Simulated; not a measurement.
# Charge state +1 of La_Sr in SrO (Fm-3m)

One charge state (+1) of a substitutional impurity in SrO (Fm-3m), run in a cell of 54 host atoms with 1 Sr taken out and 1 La put in.

Program: an electronic-structure code. Level of theory: plane-wave PAW DFT, r2SCAN; relaxation and single points of a defect supercell at fixed charge in a uniform background. Results are calculated unless marked as measured.

### Step 1. The structure

The cell holds 54 atoms: 26 Sr, 27 O and 1 La. Its edges and angles: a = 10.947 Å, b = 10.947 Å, c = 10.947 Å, α = 60.0°, β = 60.0°, γ = 60.0°. It derives from SrO (space group Fm-3m). Nearest the centre at fractional (0.500, 0.500, 0.500): La27 at 0.00 Å, O30 at 2.58 Å, O36 at 2.58 Å, O52 at 2.58 Å, O48 at 2.58 Å, O46 at 2.58 Å, O34 at 2.58 Å, Sr11 at 3.65 Å. The cell carries charge +1.

The host's dielectric constants go in as inputs: 3.86 for the electrons alone, 21.43 with the ions, computed on the host (DFPT, PBEsol, on the r2SCAN cell), and a cell off the functional's own equilibrium shifts the ionic part.

The cell's shortest repeat is 10.9 Å.

### Step 2. Geometry, r2SCAN

Each atom starts 0.05 Å or so off its site in a random direction: a symmetric start keeps its symmetry, and would miss off-centre moves and Jahn–Teller distortions. Forces are taken at one point at (¼, ¼, ¼). The cell holds 1 electron fewer than the neutral one, with a uniform background that keeps it neutral on the whole.

Input file qp1.relax/input.yaml:

```yaml
crystal:
  lattice:
    - [0.0, 7.74040792, 7.74040792]
    - [7.74040792, 0.0, 7.74040792]
    - [7.74040792, 7.74040792, 0.0]
  atoms:
    - { symbol: Sr, position: [0.16666667, 0.16666667, 0.16666667] }
    - { symbol: O, position: [0.0, 0.0, 0.0] }
    - { symbol: Sr, position: [0.16666667, 0.16666667, 0.5] }
    - { symbol: O, position: [0.0, 0.0, 0.33333333] }
    - { symbol: Sr, position: [0.16666667, 0.16666667, 0.83333333] }
    - { symbol: O, position: [0.0, 0.0, 0.66666667] }
    - { symbol: Sr, position: [0.16666667, 0.5, 0.16666667] }
    - { symbol: O, position: [0.0, 0.33333333, 0.0] }
    - { symbol: Sr, position: [0.16666667, 0.5, 0.5] }
    - { symbol: O, position: [0.0, 0.33333333, 0.33333333] }
    - { symbol: Sr, position: [0.16666667, 0.5, 0.83333333] }
    - { symbol: O, position: [0.0, 0.33333333, 0.66666667] }
    - { symbol: Sr, position: [0.16666667, 0.83333333, 0.16666667] }
    - { symbol: O, position: [0.0, 0.66666667, 0.0] }
    - { symbol: Sr, position: [0.16666667, 0.83333333, 0.5] }
    - { symbol: O, position: [0.0, 0.66666667, 0.33333333] }
    - { symbol: Sr, position: [0.16666667, 0.83333333, 0.83333333] }
    - { symbol: O, position: [0.0, 0.66666667, 0.66666667] }
    - { symbol: Sr, position: [0.5, 0.16666667, 0.16666667] }
    - { symbol: O, position: [0.33333333, 0.0, 0.0] }
    - { symbol: Sr, position: [0.5, 0.16666667, 0.5] }
    - { symbol: O, position: [0.33333333, 0.0, 0.33333333] }
    - { symbol: Sr, position: [0.5, 0.16666667, 0.83333333] }
    - { symbol: O, position: [0.33333333, 0.0, 0.66666667] }
    - { symbol: Sr, position: [0.5, 0.5, 0.16666667] }
    - { symbol: O, position: [0.33333333, 0.33333333, 0.0] }
    - { symbol: La, position: [0.5, 0.5, 0.5] }
    - { symbol: O, position: [0.33333333, 0.33333333, 0.33333333] }
    - { symbol: Sr, position: [0.5, 0.5, 0.83333333] }
    - { symbol: O, position: [0.33333333, 0.33333333, 0.66666667] }
    - { symbol: Sr, position: [0.5, 0.83333333, 0.16666667] }
    - { symbol: O, position: [0.33333333, 0.66666667, 0.0] }
    - { symbol: Sr, position: [0.5, 0.83333333, 0.5] }
    - { symbol: O, position: [0.33333333, 0.66666667, 0.33333333] }
    - { symbol: Sr, position: [0.5, 0.83333333, 0.83333333] }
    - { symbol: O, position: [0.33333333, 0.66666667, 0.66666667] }
    - { symbol: Sr, position: [0.83333333, 0.16666667, 0.16666667] }
    - { symbol: O, position: [0.66666667, 0.0, 0.0] }
    - { symbol: Sr, position: [0.83333333, 0.16666667, 0.5] }
    - { symbol: O, position: [0.66666667, 0.0, 0.33333333] }
    - { symbol: Sr, position: [0.83333333, 0.16666667, 0.83333333] }
    - { symbol: O, position: [0.66666667, 0.0, 0.66666667] }
    - { symbol: Sr, position: [0.83333333, 0.5, 0.16666667] }
    - { symbol: O, position: [0.66666667, 0.33333333, 0.0] }
    - { symbol: Sr, position: [0.83333333, 0.5, 0.5] }
    - { symbol: O, position: [0.66666667, 0.33333333, 0.33333333] }
    - { symbol: Sr, position: [0.83333333, 0.5, 0.83333333] }
    - { symbol: O, position: [0.66666667, 0.33333333, 0.66666667] }
    - { symbol: Sr, position: [0.83333333, 0.83333333, 0.16666667] }
    - { symbol: O, position: [0.66666667, 0.66666667, 0.0] }
    - { symbol: Sr, position: [0.83333333, 0.83333333, 0.5] }
    - { symbol: O, position: [0.66666667, 0.66666667, 0.33333333] }
    - { symbol: Sr, position: [0.83333333, 0.83333333, 0.83333333] }
    - { symbol: O, position: [0.66666667, 0.66666667, 0.66666667] }
  host:
    repeats: [3, 3, 3]
    atoms:
      - { symbol: Sr, position: [0.5, 0.5, 0.5] }
      - { symbol: O, position: [0.0, 0.0, 0.0] }
total_charge: 1
basis:
  ecutwfc: 500
  xc_grid: 2
hamiltonian:
  xc: r2scan
  pseudopotentials: { kind: paw, paw: { folder: soft_1 } }
kpoints:
  mp_grid: { grid: [1, 1, 1], shift: [0.25, 0.25, 0.25] }
scf:
  occupations: { method: fixed }
  max_iter: 80
output:
  forces: true
  charged_corrections:
    epsilon: 3.86
    static_epsilon: 21.43
    defect_position: [0.5, 0.5, 0.5]
relax:
  f_tol: 0.02
  max_steps: 80
  random_displacement: { amplitude: 0.05, seed: 3221 }
checkpoint:
  write: "../qp1.relax.run"
  compress: false
  write_wavefunctions: true
  write_every: 100000
```

Command:

```
$ dft run input.yaml --threads 8 --pin off --max-ram 15073MiB --backend cpu --events-out ev --progress --plain --runs-dir out
```

Numbers of over 12 decimals in the logs are rounded to 6 here.

The program printed:

```text
[... repeated set-up lines and file paths are left out, and long positions are rounded to six places ...]
Engine: dft, aarch64-unknown-linux-gnu
Pseudopotentials: kind: paw
Pseudopotential: Sr, paw, valence charge 10, recommended cutoff 500 eV (meta_gga), soft_1/Sr.paw
Pseudopotential: O, paw, valence charge 6, recommended cutoff 500 eV (meta_gga), soft_1/O.paw
Pseudopotential: La, paw, valence charge 11, recommended cutoff 500 eV (meta_gga), soft_1/La.paw
Functional definition: r2SCAN
  parameter k0 = 0.174
  parameter k1 = 0.065
  parameter a1 = 4.9479
  exchange = r2scan_x(k0 = k0, k1 = k1, a1 = a1)
  correlation = r2scan_c
Crystal: 54 atoms, lattice volume = 927.516 Å³
Basis set: ecut = 500 eV, 23505 PW (Γ), exchange–correlation on 160×160×160 points (8 copies of the dense FFT grid, shifted against one another)
Bands: 270, of which v1, the nominal top of the filled ones, is band 216 counted from 1 (215 counted from 0)
Symmetry: 1 space group operations
k-points: 1
Non-local potential: Sr, projectors of the file, l = 0: 3, l = 1: 2, l = 2: 2
Non-local potential: O, projectors of the file, l = 0: 2, l = 1: 2, l = 2: 1
Non-local potential: La, projectors of the file, l = 0: 3, l = 1: 2, l = 2: 2, l = 3: 3
PAW form: soft (Blöchl's): semilocal exchange-correlation on the pseudo side does not see the compensation charge
PAW frozen core: Sr, regenerated for the run's functional (the file was generated under x = pbe(κ = 0.804, μ = 0.219515), c = pbe(β = 0.066725))
PAW frozen core: O, regenerated for the run's functional (the file was generated under x = pbe(κ = 0.804, μ = 0.219515), c = pbe(β = 0.066725))
PAW frozen core: La, regenerated for the run's functional (the file was generated under x = pbe(κ = 0.804, μ = 0.219515), c = pbe(β = 0.066725))
PAW one-centre angular grid: Sr, 302 points (default); XC on 160 Gauss nodes
PAW one-centre angular grid: O, 302 points (default); XC on 160 Gauss nodes
PAW one-centre angular grid: La, 974 points (default); XC on 160 Gauss nodes
Initial density: superposition of atomic densities (chi_scale 0.1, normalization cell, long waves kept (reshape's long-wave potential 0.04 eV rms))
Initial wavefunctions: pseudopotential atomic-orbital guess
Functional: x = r2scan, c = r2scan; τ floored in thin density (d = 2e-4 eV/Å³)
SCF iter   1: F=—  HF=-114150.553515 eV  |F-HF|=—  |Δ(HF+E_count)|=         —  Δρ=7.09e-2  dr2=3.72e1  dr2_τ=1.80e0  ethr=3.10e-3  ⟨swp⟩=11.0  Hψ=1311  notcnv=0  defer=51
preconditioner: auto → Resta (q_TF=auto, 2.402 Å⁻¹)  ε∞=3.3  [insulator: Δε(μ)=3.017 eV  Ē_g=15.505 eV  n_scr=228 (ndim 8)  ℏωp=23.7 eV  f_vac=0.000  ε∞_Penn≈3.3]
SCF iter   2: F=—  HF=-114150.095082 eV  |F-HF|=—  |Δ(HF+E_count)|=   4.58e-1  Δρ=2.88e-2  dr2=1.02e1  dr2_τ=1.14e0  ethr=3.10e-3  ⟨swp⟩=6.0  Hψ=622  notcnv=0  defer=51
SCF iter   3: F=—  HF=-114149.938952 eV  |F-HF|=—  |Δ(HF+E_count)|=   1.56e-1  Δρ=1.58e-2  dr2=2.50e0  dr2_τ=1.48e-1  ethr=2.37e-3  ⟨swp⟩=5.0  Hψ=317  notcnv=0  defer=51
SCF iter   4: F=—  HF=-114150.623217 eV  |F-HF|=—  |Δ(HF+E_count)|=   6.84e-1  Δρ=5.34e-3  dr2=2.72e-1  dr2_τ=1.80e-2  ethr=5.78e-4  ⟨swp⟩=6.0  Hψ=475  notcnv=0  defer=51
SCF iter   5: F=—  HF=-114150.662019 eV  |F-HF|=—  |Δ(HF+E_count)|=   3.88e-2  Δρ=2.70e-3  dr2=5.89e-2  dr2_τ=6.17e-3  ethr=6.30e-5  ⟨swp⟩=6.0  Hψ=423  notcnv=0  defer=52
SCF iter   6: F=—  HF=-114150.652371 eV  |F-HF|=—  |Δ(HF+E_count)|=   9.65e-3  Δρ=4.22e-4  dr2=9.86e-4  dr2_τ=1.18e-4  ethr=1.36e-5  ⟨swp⟩=4.0  Hψ=413  notcnv=0  defer=52
SCF iter   7: F=—  HF=-114150.655107 eV  |F-HF|=—  |Δ(HF+E_count)|=   2.74e-3  Δρ=1.23e-4  dr2=1.11e-4  dr2_τ=1.29e-5  ethr=2.28e-7  ⟨swp⟩=2.0  Hψ=462  notcnv=0  defer=52
SCF iter   8: F=—  HF=-114150.655106 eV  |F-HF|=—  |Δ(HF+E_count)|=   9.24e-7  Δρ=4.77e-5  dr2=1.66e-5  dr2_τ=2.24e-6  ethr=2.58e-8  ⟨swp⟩=2.0  Hψ=406  notcnv=0  defer=52
SCF iter   9: F=-114150.655106 eV  HF=-114150.655106 eV  |F-HF|=1.44e-7  |Δ(HF+E_count)|=   1.77e-7  Δρ=9.18e-6  dr2=4.58e-7  dr2_τ=7.78e-8  ethr=2.31e-9  ⟨swp⟩=4.0  Hψ=922  notcnv=0
SCF 1 converged in 9 iterations: F = -114150.655106 eV  dr2 = 4.58e-7
  greatest PAW one-centre occupation: 0.989 electrons in one spin orbital (limit 2), on the Sr atom at site 4 (counted from 0), in its partial waves of l = 0
relax step   1: F+E_penalty+E_count = -114150.65510612 eV  Δ(F+E_penalty+E_count) = +0.000e0 eV  max|allowed force component| = 1.549e0 eV/Å  Δτ_max = 0.0000 Å  (9 SCF iters, dr2 threshold 1.00e-5 eV, accepted)
[... the SCF cycles and remarks between the steps are left out from here to the last step ...]
relax step   2: F+E_penalty+E_count = -114150.92550747 eV  Δ(F+E_penalty+E_count) = -2.704e-1 eV  max|allowed force component| = 1.307e0 eV/Å  Δτ_max = 0.1949 Å  (6 SCF iters, dr2 threshold 1.00e-4 eV, accepted)
relax step   3: F+E_penalty+E_count = -114151.80588533 eV  Δ(F+E_penalty+E_count) = -8.804e-1 eV  max|allowed force component| = 7.454e-2 eV/Å  Δτ_max = 0.1059 Å  (6 SCF iters, dr2 threshold 1.00e-4 eV, accepted)
SCF iter   1: F=—  HF=-114151.805289 eV  |F-HF|=—  |Δ(HF+E_count)|=         —  Δρ=3.33e-4  dr2=8.65e-4  dr2_τ=1.11e-2  ethr=3.56e-6  ⟨swp⟩=6.0  Hψ=650  notcnv=0  defer=52
SCF iter   2: F=—  HF=-114151.805752 eV  |F-HF|=—  |Δ(HF+E_count)|=   4.63e-4  Δρ=1.43e-4  dr2=1.75e-4  dr2_τ=1.59e-5  ethr=2.00e-7  ⟨swp⟩=2.0  Hψ=480  notcnv=0  defer=52
SCF iter   3: F=—  HF=-114151.805726 eV  |F-HF|=—  |Δ(HF+E_count)|=   2.57e-5  Δρ=7.03e-5  dr2=3.63e-5  dr2_τ=5.71e-6  ethr=4.04e-8  ⟨swp⟩=2.0  Hψ=412  notcnv=0  defer=51
SCF iter   4: F=—  HF=-114151.807477 eV  |F-HF|=—  |Δ(HF+E_count)|=   1.75e-3  Δρ=2.14e-5  dr2=3.42e-6  dr2_τ=4.95e-7  ethr=8.40e-9  ⟨swp⟩=2.0  Hψ=412  notcnv=0  defer=51
SCF iter   5: F=—  HF=-114151.807478 eV  |F-HF|=—  |Δ(HF+E_count)|=   1.24e-6  Δρ=6.23e-6  dr2=2.65e-7  dr2_τ=4.12e-8  ethr=7.92e-10  ⟨swp⟩=2.0  Hψ=413  notcnv=0  defer=51
SCF iter   6: F=-114151.807478 eV  HF=-114151.807478 eV  |F-HF|=1.19e-8  |Δ(HF+E_count)|=   1.75e-7  Δρ=2.40e-6  dr2=3.87e-8  dr2_τ=5.25e-9  ethr=2.31e-11  ⟨swp⟩=5.0  Hψ=989  notcnv=0
SCF 4 converged in 6 iterations: F = -114151.807478 eV  dr2 = 3.87e-8
relax step   4: F+E_penalty+E_count = -114151.80747839 eV  Δ(F+E_penalty+E_count) = -1.593e-3 eV  max|allowed force component| = 6.125e-3 eV/Å  Δτ_max = 0.0072 Å  (6 SCF iters, accepted)
NSCF: frozen V_eff on 1 k-points
the search or the solves at the SCF's close may have found levels that the self-consistency loop had missed (the run counts none). By its estimate they hold under 1e-12 electrons; where the run keeps them, the occupations were computed again with them
the band table was solved once a step of the walk had ended and its energy, with any forces and stress, was formed, with the checks that follow a solve (1396 applications of the Hamiltonian). They found nothing against the state; [...]
iter 1 solved again at ethr=8.95e-12 eV; its pass at ethr=3.10e-3 eV (dr2=3.87e-8 eV) is discarded
SCF iter   1: F=—  HF=-114151.807478 eV  |F-HF|=—  |Δ(HF+E_count)|=         —  Δρ=2.39e-6  dr2=3.86e-8  dr2_τ=5.24e-9  ethr=8.95e-12  ⟨swp⟩=1.0  Hψ=751  notcnv=0
SCF iter   2: F=-114151.807478 eV  HF=-114151.807478 eV  |F-HF|=2.15e-9  |Δ(HF+E_count)|=   1.89e-9  Δρ=1.04e-6  dr2=6.96e-9  dr2_τ=1.54e-9  ethr=8.94e-12  ⟨swp⟩=4.0  Hψ=759  notcnv=0
SCF 5 converged in 2 iterations: F = -114151.807478 eV  dr2 = 6.96e-9
NSCF: frozen V_eff on 1 k-points
the band table was solved once a step of the walk had ended and its energy, with any forces and stress, was formed, with the checks that follow a solve (928 applications of the Hamiltonian). They found nothing against the state; [...]
SCF converged after 2 iterations
Free energy (F): -114151.807478 eV
Harris-Foulkes:  -114151.807478 eV  (|F-HF|=2.15e-9)
Internal energy: -114151.807478 eV  (E = F + TS)
E sigma→0 (E₀):  -114151.807478 eV
Fermi energy:    7.587353 eV
--- Per-component energies (eV) ---
  E_band       = -1853.461197
  E_kinetic    = 10888.272507
  E_local      = -23599.504840  (includes V_loc(G=0)·N_el)
  E_nonlocal   = 7525.318559
  E_hartree    = 6367.023688
  E_xc         = -6389.200159
  E_vxc        = -7421.081719  (∫ρ·V_xc dr)
  E_paw        = -80386.141886  (= ΣΔE_a)
  E_vpaw       = -2405.867663  (= ΣTr[D̂ρ^β])
  E_aug_tail   = 0.007401  (compensation charges beyond the density's cutoff)
  E_vtau       = 425.349805  (kinetic-family band-sum trace: ∫τ·v_τ [+ j·A + Jᵃ·Aᵃ] dr)
  E_ewald      = -28552.991619
  E_core_change = -4.591129  (= ΣΔE_core)
  E_smearing   = -0.000000  (= −TS)
  E_closure    = 0.000000  (closes the sum)
  E_deformation_potential = 18.745382  (in the stress; not in F)
  Σ components = -114151.807478   (vs F -114151.807478, Δ=0.00e0)
--- Forces (eV/Å), atoms counted from 1 ---
  atom   1  Sr     0.00057018     0.00020007    -0.00014658
  atom   2  O      0.00065926     0.00005490     0.00044573
  [... 6 atoms left out ...]
  atom   9  Sr    -0.00057357     0.00003824    -0.00042553
  [... 1 atom left out ...]
  atom  11  Sr    -0.00052183     0.00010034    -0.00068290
  [... 3 atoms left out ...]
  atom  15  Sr     0.00007733     0.00029584    -0.00033711
  [... 11 atoms left out ...]
  atom  27  La    -0.00044410    -0.00010826    -0.00034609
  [... 2 atoms left out ...]
  atom  30  O      0.00014921    -0.00025272     0.00603736
  [... 3 atoms left out ...]
  atom  34  O     -0.00024213     0.00549813    -0.00003183
  [... 1 atom left out ...]
  atom  36  O     -0.00612337    -0.00015206    -0.00012963
  [... 9 atoms left out ...]
  atom  46  O      0.00587954    -0.00020954    -0.00004710
  [... 1 atom left out ...]
  atom  48  O      0.00024370    -0.00597894     0.00045741
  [... 3 atoms left out ...]
  atom  52  O     -0.00008418     0.00032149    -0.00533492
  [... 2 atoms left out ...]
  max |Σ_I F_I| component: 9.28e-4 eV/Å
--- Charged-cell corrections in eV (Makov–Payne, q = +1.000 e, ε = 21.430) ---
  F (periodic)     = -114151.807478  (uncorrected; the corrections below are reported, never added to it)
  E_corr1          = +0.099502  (monopole, q²α_M/2εL)
  F Makov-Payne    = -114151.707976  (F + E_corr1; no measured alignment; for a localised charge, not one spread in a band: unchecked)
  no potential alignment in this run, which stands beside a crystal: run the host's input off dft write-host-input, and read the two finished runs by dft place-levels (neither reads a slab, a wire or a sheet, whose cell leaves a vacuum)
--- Band table (eV) ---
  k-point 0: bands = ["-25.7240", "-25.6729", "-25.6619", "-25.6618", [... 262 left out ...] "15.1850", "15.1850", "15.1969", "15.5607"]
--- Relaxed structure (4 steps of the walk, 4 accepted, 0 SCFs on fresh bases) ---
  F+E_penalty+E_count = -114151.80747839 eV   max|allowed force component| = 6.125e-3 eV/Å
  atoms:
    - { symbol: Sr, position: [0.166524, 0.166771, 0.166720] }
    - { symbol: O, position: [-0.000307, -8.814666112021403e-5, -0.000112] }
    [... 6 atoms left out ...]
    - { symbol: Sr, position: [0.163867, 0.499935, 0.499895] }
    [... 1 atom left out ...]
    - { symbol: Sr, position: [0.163892, 0.499925, 0.835688] }
    [... 3 atoms left out ...]
    - { symbol: Sr, position: [0.163882, 0.835733, 0.499874] }
    [... 11 atoms left out ...]
    - { symbol: La, position: [0.499676, 0.499929, 0.499880] }
    [... 2 atoms left out ...]
    - { symbol: O, position: [0.339495, 0.339724, 0.660111] }
    [... 3 atoms left out ...]
    - { symbol: O, position: [0.339489, 0.660141, 0.339708] }
    [... 1 atom left out ...]
    - { symbol: O, position: [0.339448, 0.660105, 0.660074] }
    [... 9 atoms left out ...]
    - { symbol: O, position: [0.659902, 0.339734, 0.339693] }
    [... 1 atom left out ...]
    - { symbol: O, position: [0.659859, 0.339684, 0.660069] }
    [... 3 atoms left out ...]
    - { symbol: O, position: [0.659849, 0.660098, 0.339659] }
    [... 2 atoms left out ...]
```

The job ended after 58 s (8 threads of Arm Neoverse V1, shared host; peak memory 2.4 GiB).

Step by step:

```csv
step,energy less that of the first step (eV),largest force component (eV/Å)
1,0.0000,1.5492
2,-0.2704,1.3071
3,-1.1508,0.0745
4,-1.1524,0.0061
```

The atoms that moved most (Å, from the sites as typed, ahead of the random displacement, the mean shift of all atoms taken out):

| atom | dx | dy | dz | length |
| --- | --- | --- | --- | --- |
| O52 | 0.000 | 0.000 | -0.101 | 0.101 |
| O48 | 0.000 | -0.100 | 0.000 | 0.100 |
| O34 | 0.000 | 0.100 | 0.000 | 0.100 |
| O36 | -0.100 | 0.000 | 0.000 | 0.100 |
| O46 | 0.100 | 0.000 | 0.000 | 0.100 |
| O30 | 0.000 | 0.000 | 0.100 | 0.100 |
| Sr25 | -0.019 | -0.019 | 0.000 | 0.027 |
| Sr43 | -0.019 | 0.000 | 0.019 | 0.027 |

The largest force component ends at 0.0061 eV/Å, within the tolerance of 0.02 eV/Å. The energy fell by 1.15 eV, counted from the randomly displaced start.

Neighbours of La27 at the end:

```
atom  distance (Å)
 O52         2.480
 O34         2.480
 O36         2.480
 O48         2.480
 O46         2.480
 O30         2.480
Sr21         3.676
Sr11         3.676
Sr45         3.676
 Sr9         3.676
Sr31         3.676
Sr23         3.676
Sr33         3.676
Sr15         3.676
Sr29         3.676
Sr39         3.676
```

[end of part 1 of 2]

[Logs are printed without paths, hosts, clocks, repeated set-up lines and the standing remarks that a program may print on its own settings, such as how far it seeks lower states.]

[Hosts, paths, dates, database ids (printed as entryN), source tags and the programs' standing remarks are cut or masked in the printed files.]

[A defect's name tells the site on which it was built; relaxed atoms can leave that site.]

[For some hosts the program warned that the k-mesh of the response run may be too coarse for force constants and the static dielectric constant; such warnings are not shown here.]
